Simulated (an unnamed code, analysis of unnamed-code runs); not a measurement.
## FeSO4 (Pnma): a line between two Fe sites for an added electron

Aim: the energy barrier that a trapped electron meets when it moves from one Fe atom to another one nearby in FeSO4 (Pnma). The model is a cell of 48 host atoms.

Calculated with the unnamed code; plane-wave PAW DFT, PBEsol+U; relaxation of all atoms of a supercell at fixed charge in a uniform background.

Report form: the programs' logs are mostly left out.

### Step 1. Set-up

The cell holds 48 atoms: 8 Fe, 8 S and 32 O. Cell: a = 8.311 Å, b = 9.988 Å, c = 11.058 Å, α = 46.2°, β = 60.1°, γ = 73.7°. It derives from FeSO4 (space group Pnma). Nearest the centre at fractional (0.250, 0.250, 0.750): O43 at 1.42 Å, O35 at 1.42 Å, S9 at 2.30 Å, S13 at 2.30 Å, O17 at 2.38 Å, O21 at 2.38 Å, Fe8 at 2.41 Å, Fe7 at 2.41 Å.

Hubbard terms: Fe d 5.0 eV. They were chosen, not fitted, to curb self-interaction in the shells named, the trial site's among them. The two sites are Fe8 and Fe7. The cell's shortest repeat is 8.3 Å. The host's moments were started antiferromagnetic in the unit cell, high spin; both sites carry the same spin direction.

### Step 2. The cell without the carrier

The neutral cell is relaxed first, from small random displacements, so that bond lengths and moments with the carrier can be set beside those of a relaxed cell without it.

File neutral.relax/input.yaml:

```yaml
crystal:
  lattice:
    - [-6.0e-08, 6.76682404, 4.82509291]
    - [8.7456726, -8.0e-08, 4.82509291]
    - [8.74567254, 6.76682396, 0.0]
  atoms:
    - { symbol: Fe, position: [0.25, 0.25, 0.25], spin: 4.0 }
    - { symbol: Fe, position: [0.75, 0.75, 0.75], spin: 4.0 }
    - { symbol: Fe, position: [0.25, 0.75, 0.25], spin: 4.0 }
    - { symbol: Fe, position: [0.75, 0.25, 0.75], spin: 4.0 }
    - { symbol: Fe, position: [0.0, 0.5, 0.0], spin: -4.0 }
    - { symbol: Fe, position: [0.5, 0.0, 0.5], spin: -4.0 }
    - { symbol: Fe, position: [0.0, 0.0, 0.0], spin: -4.0 }
    - { symbol: Fe, position: [0.5, 0.5, 0.5], spin: -4.0 }
    - { symbol: S, position: [0.225019, 0.297993, 0.524981] }
    - { symbol: S, position: [0.725019, 0.797993, 0.024981] }
    - { symbol: S, position: [0.297993, 0.725019, 0.952007] }
    - { symbol: S, position: [0.797993, 0.225019, 0.452007] }
    - { symbol: S, position: [0.274981, 0.202007, 0.975019] }
    - { symbol: S, position: [0.774981, 0.702007, 0.475019] }
    - { symbol: S, position: [0.202007, 0.774981, 0.547993] }
    - { symbol: S, position: [0.702007, 0.274981, 0.047993] }
    - { symbol: O, position: [0.050765, 0.179781, 0.699235] }
    - { symbol: O, position: [0.550765, 0.679781, 0.199235] }
    - { symbol: O, position: [0.179781, 0.550765, 0.070219] }
    - { symbol: O, position: [0.679781, 0.050765, 0.570219] }
    - { symbol: O, position: [0.449235, 0.320219, 0.800765] }
    - { symbol: O, position: [0.949235, 0.820219, 0.300765] }
    - { symbol: O, position: [0.320219, 0.949235, 0.429781] }
    - { symbol: O, position: [0.820219, 0.449235, 0.929781] }
    - { symbol: O, position: [0.31576, 0.216277, 0.43424] }
    - { symbol: O, position: [0.81576, 0.716277, 0.93424] }
    - { symbol: O, position: [0.216277, 0.81576, 0.033723] }
    - { symbol: O, position: [0.716277, 0.31576, 0.533723] }
    - { symbol: O, position: [0.18424, 0.283723, 0.06576] }
    - { symbol: O, position: [0.68424, 0.783723, 0.56576] }
    - { symbol: O, position: [0.283723, 0.68424, 0.466277] }
    - { symbol: O, position: [0.783723, 0.18424, 0.966277] }
    - { symbol: O, position: [0.197772, 0.640696, 0.734364] }
    - { symbol: O, position: [0.697772, 0.140696, 0.234364] }
    - { symbol: O, position: [0.140696, 0.197772, 0.927169] }
    - { symbol: O, position: [0.640696, 0.697772, 0.427169] }
    - { symbol: O, position: [0.484364, 0.677169, 0.947771] }
    - { symbol: O, position: [0.984364, 0.177169, 0.447771] }
    - { symbol: O, position: [0.177169, 0.484364, 0.390696] }
    - { symbol: O, position: [0.677169, 0.984364, 0.890696] }
    - { symbol: O, position: [0.302228, 0.859304, 0.765636] }
    - { symbol: O, position: [0.802228, 0.359304, 0.265636] }
    - { symbol: O, position: [0.359304, 0.302228, 0.572831] }
    - { symbol: O, position: [0.859304, 0.802228, 0.072831] }
    - { symbol: O, position: [0.015636, 0.822831, 0.552229] }
    - { symbol: O, position: [0.515636, 0.322831, 0.052229] }
    - { symbol: O, position: [0.322831, 0.015636, 0.109304] }
    - { symbol: O, position: [0.822831, 0.515636, 0.609304] }
basis:
  ecutwfc: 420
  xc_grid: 2
hamiltonian:
  xc: pbesol
  hubbard: { sites: [{ species: Fe, l: d, u_eff: 5.0 }] }
kpoints:
  mp_grid: { grid: [1, 1, 1] }
magnetization:
  spin_polarized: true
  initial_magnetization: 0
  spin_locking: { lock_magnetization: hard }
scf:
  occupations: { method: fermi_dirac, width: 0.01 }
  max_iter: 120
  lower_state_search: "off"
output:
  forces: true
relax:
  f_tol: 0.02
  max_steps: 70
  random_displacement: { amplitude: 0.04, seed: 8387 }
checkpoint:
  write: "../neutral.relax.run"
  compress: false
  write_wavefunctions: true
  write_every: 100000
```

On the command line:

```
$ dft run input.yaml --threads 8 --pin off --max-ram 17899MiB --backend cpu --events-out ev --progress --plain --runs-dir out
```

It took 35 s on 8 threads of Arm Neoverse V1, shared host; peak memory 1.3 GiB; 4.2 min of CPU time.

The largest displacement from an ideal site is 0.012 Å.

### Step 3. The electron on the first site

The nearest neighbour or neighbours of the site start displaced and the site's starting moment is changed by the carrier's spin, since a carrier doesn't trap itself in the undistorted lattice.

File A.relax/input.yaml:

```yaml
crystal:
  lattice:
    - [-6.0e-08, 6.76682404, 4.82509291]
    - [8.7456726, -8.0e-08, 4.82509291]
    - [8.74567254, 6.76682396, 0.0]
  atoms:
    - { symbol: Fe, position: [0.250673, 0.250923, 0.249442], spin: 4.0 }
    - { symbol: Fe, position: [0.750703, 0.750898, 0.749401], spin: 4.0 }
    - { symbol: Fe, position: [0.250764, 0.750836, 0.249425], spin: 4.0 }
    - { symbol: Fe, position: [0.750855, 0.250754, 0.749464], spin: 4.0 }
    - { symbol: Fe, position: [0.000721, 0.50086, -0.000569], spin: -4.0 }
    - { symbol: Fe, position: [0.500621, 0.000753, 0.499485], spin: -4.0 }
    - { symbol: Fe, position: [0.000529, 0.000756, -0.000288], spin: -4.0 }
    - { symbol: Fe, position: [0.500704, 0.500714, 0.499506], spin: -3.0 }
    - { symbol: S, position: [0.225222, 0.298592, 0.524962] }
    - { symbol: S, position: [0.725216, 0.798683, 0.024853] }
    - { symbol: S, position: [0.298517, 0.725463, 0.951636] }
    - { symbol: S, position: [0.798554, 0.225351, 0.451638] }
    - { symbol: S, position: [0.276142, 0.203005, 0.974076] }
    - { symbol: S, position: [0.776106, 0.702891, 0.474105] }
    - { symbol: S, position: [0.202858, 0.776288, 0.547214] }
    - { symbol: S, position: [0.702847, 0.276233, 0.047358] }
    - { symbol: O, position: [0.05132, 0.179413, 0.69891] }
    - { symbol: O, position: [0.554054, 0.688936, 0.182877] }
    - { symbol: O, position: [0.179308, 0.551569, 0.070808] }
    - { symbol: O, position: [0.67944, 0.051417, 0.570748] }
    - { symbol: O, position: [0.447356, 0.312574, 0.816054] }
    - { symbol: O, position: [0.949985, 0.822149, 0.300174] }
    - { symbol: O, position: [0.322102, 0.950151, 0.428051] }
    - { symbol: O, position: [0.821953, 0.45018, 0.928209] }
    - { symbol: O, position: [0.316597, 0.218024, 0.433494] }
    - { symbol: O, position: [0.816807, 0.718197, 0.933314] }
    - { symbol: O, position: [0.218008, 0.816927, 0.032208] }
    - { symbol: O, position: [0.729986, 0.306579, 0.534089] }
    - { symbol: O, position: [0.184764, 0.283738, 0.065374] }
    - { symbol: O, position: [0.684509, 0.783411, 0.565616] }
    - { symbol: O, position: [0.271351, 0.694925, 0.464897] }
    - { symbol: O, position: [0.783453, 0.184784, 0.966774] }
    - { symbol: O, position: [0.198842, 0.642714, 0.733343] }
    - { symbol: O, position: [0.698949, 0.14262, 0.233443] }
    - { symbol: O, position: [0.142534, 0.199035, 0.925541] }
    - { symbol: O, position: [0.65083, 0.710562, 0.421389] }
    - { symbol: O, position: [0.484601, 0.676803, 0.947722] }
    - { symbol: O, position: [0.984645, 0.176826, 0.447709] }
    - { symbol: O, position: [0.176615, 0.484697, 0.391435] }
    - { symbol: O, position: [0.676583, 0.984764, 0.891304] }
    - { symbol: O, position: [0.302411, 0.859076, 0.76556] }
    - { symbol: O, position: [0.802509, 0.358942, 0.265535] }
    - { symbol: O, position: [0.350654, 0.290823, 0.577585] }
    - { symbol: O, position: [0.858741, 0.802666, 0.073451] }
    - { symbol: O, position: [0.016799, 0.824989, 0.551059] }
    - { symbol: O, position: [0.516746, 0.324745, 0.051318] }
    - { symbol: O, position: [0.324615, 0.016909, 0.107771] }
    - { symbol: O, position: [0.824772, 0.516846, 0.607653] }
total_charge: -1
basis:
  ecutwfc: 420
  xc_grid: 2
hamiltonian:
  xc: pbesol
  hubbard: { sites: [{ species: Fe, l: d, u_eff: 5.0 }] }
kpoints:
  mp_grid: { grid: [1, 1, 1] }
magnetization:
  spin_polarized: true
  initial_magnetization: 1
  spin_locking: { lock_magnetization: hard }
scf:
  occupations: { method: fermi_dirac, width: 0.01 }
  max_iter: 120
  lower_state_search: "off"
output:
  forces: true
relax:
  f_tol: 0.015
  max_steps: 70
  escape_saddle: false
checkpoint:
  write: "../A.relax.run"
  compress: false
  write_wavefunctions: true
  write_every: 100000
```

The job ended after 67 s (8 threads; peak memory 1.3 GiB; 8.1 min of CPU time).

Step by step:

| step | energy less that of the first step (eV) | largest force component (eV/Å) |
| --- | --- | --- |
| 1 | 0.0000 | 3.9795 |
| 2 | -0.5620 | 1.9801 |
| 3 | -0.8530 | 0.2246 |
| 4 | -0.8633 | 0.1284 |
| 5 | -0.8693 | 0.0709 |
| 6 | -0.8701 | 0.0262 |
| 7 | -0.8705 | 0.0137 |

The atoms that moved most (Å):

| atom | dx | dy | dz | length |
| --- | --- | --- | --- | --- |
| O28 | 0.051 | -0.058 | 0.022 | 0.081 |
| O31 | -0.050 | 0.058 | -0.022 | 0.080 |
| O30 | 0.040 | 0.015 | 0.054 | 0.069 |
| O25 | -0.040 | -0.014 | -0.052 | 0.066 |
| O36 | 0.003 | -0.064 | -0.017 | 0.066 |
| O43 | -0.001 | 0.063 | 0.018 | 0.066 |
| O40 | -0.011 | -0.035 | 0.053 | 0.064 |
| O47 | 0.010 | 0.035 | -0.052 | 0.064 |

The moves above count from the input, in which the site's nearest neighbours were already displaced; the distances below compare with the cell without the carrier.

Distances from Fe8 without and with the electron:

| atom | without (Å) | with (Å) |
| --- | --- | --- |
| O36 | 2.02 | 2.11 |
| O43 | 2.02 | 2.11 |
| O28 | 2.15 | 2.20 |
| O31 | 2.15 | 2.20 |
| O21 | 2.29 | 2.40 |
| O18 | 2.29 | 2.40 |

The largest changes of the moments are 0.81 μB on Fe8, -0.02 μB on Fe2 and -0.02 μB on Fe1. The largest part sits on the chosen site.

### Step 4. The electron on the second site

The same start is made on the second site, to get the end of the hop.

File B.relax/input.yaml:

```yaml
crystal:
  lattice:
    - [-6.0e-08, 6.76682404, 4.82509291]
    - [8.7456726, -8.0e-08, 4.82509291]
    - [8.74567254, 6.76682396, 0.0]
  atoms:
    - { symbol: Fe, position: [0.250673, 0.250923, 0.249442], spin: 4.0 }
    - { symbol: Fe, position: [0.750703, 0.750898, 0.749401], spin: 4.0 }
[... 4 atom lines left out ...]
    - { symbol: Fe, position: [0.000529, 0.000756, -0.000288], spin: -3.0 }
[... 1 atom line left out ...]
    - { symbol: S, position: [0.225222, 0.298592, 0.524962] }
[... 3 atom lines left out ...]
    - { symbol: S, position: [0.276142, 0.203005, 0.974076] }
[... 7 atom lines left out ...]
    - { symbol: O, position: [0.450095, 0.322062, 0.800162] }
[... 13 atom lines left out ...]
    - { symbol: O, position: [0.150881, 0.210791, 0.921332] }
[... 7 atom lines left out ...]
    - { symbol: O, position: [0.358898, 0.302476, 0.573479] }
[... 4 atom lines left out ...]
    - { symbol: O, position: [0.824772, 0.516846, 0.607653] }
total_charge: -1
basis:
  ecutwfc: 420
  xc_grid: 2
hamiltonian:
  xc: pbesol
  hubbard: { sites: [{ species: Fe, l: d, u_eff: 5.0 }] }
kpoints:
  mp_grid: { grid: [1, 1, 1] }
magnetization:
  spin_polarized: true
  initial_magnetization: 1
  spin_locking: { lock_magnetization: hard }
scf:
  occupations: { method: fermi_dirac, width: 0.01 }
  max_iter: 120
  lower_state_search: "off"
output:
  forces: true
relax:
  f_tol: 0.015
  max_steps: 70
  escape_saddle: false
checkpoint:
  write: "../B.relax.run"
  compress: false
  write_wavefunctions: true
  write_every: 100000
```

It took 71 s on 8 threads; peak memory 1.3 GiB; 8.7 min of CPU time.

Distances from Fe7 without and with the electron:

| atom | without (Å) | with (Å) |
| --- | --- | --- |
| O44 | 2.02 | 2.12 |
| O35 | 2.02 | 2.12 |
| O32 | 2.15 | 2.20 |
| O27 | 2.15 | 2.20 |
| O22 | 2.28 | 2.40 |
| O17 | 2.29 | 2.40 |

The largest changes of the moments are 0.81 μB on Fe7, -0.02 μB on Fe2 and -0.02 μB on Fe1. The largest part sits on the chosen site.

[end of part 1 of 2]

[Logs are printed without paths, hosts, clocks, repeated set-up lines and the standing remarks that a program may print on its own settings, such as how far it seeks lower states.]

[Hosts, paths, dates, database ids (printed as entryN), source tags and the programs' standing remarks are cut or masked in the printed files.]
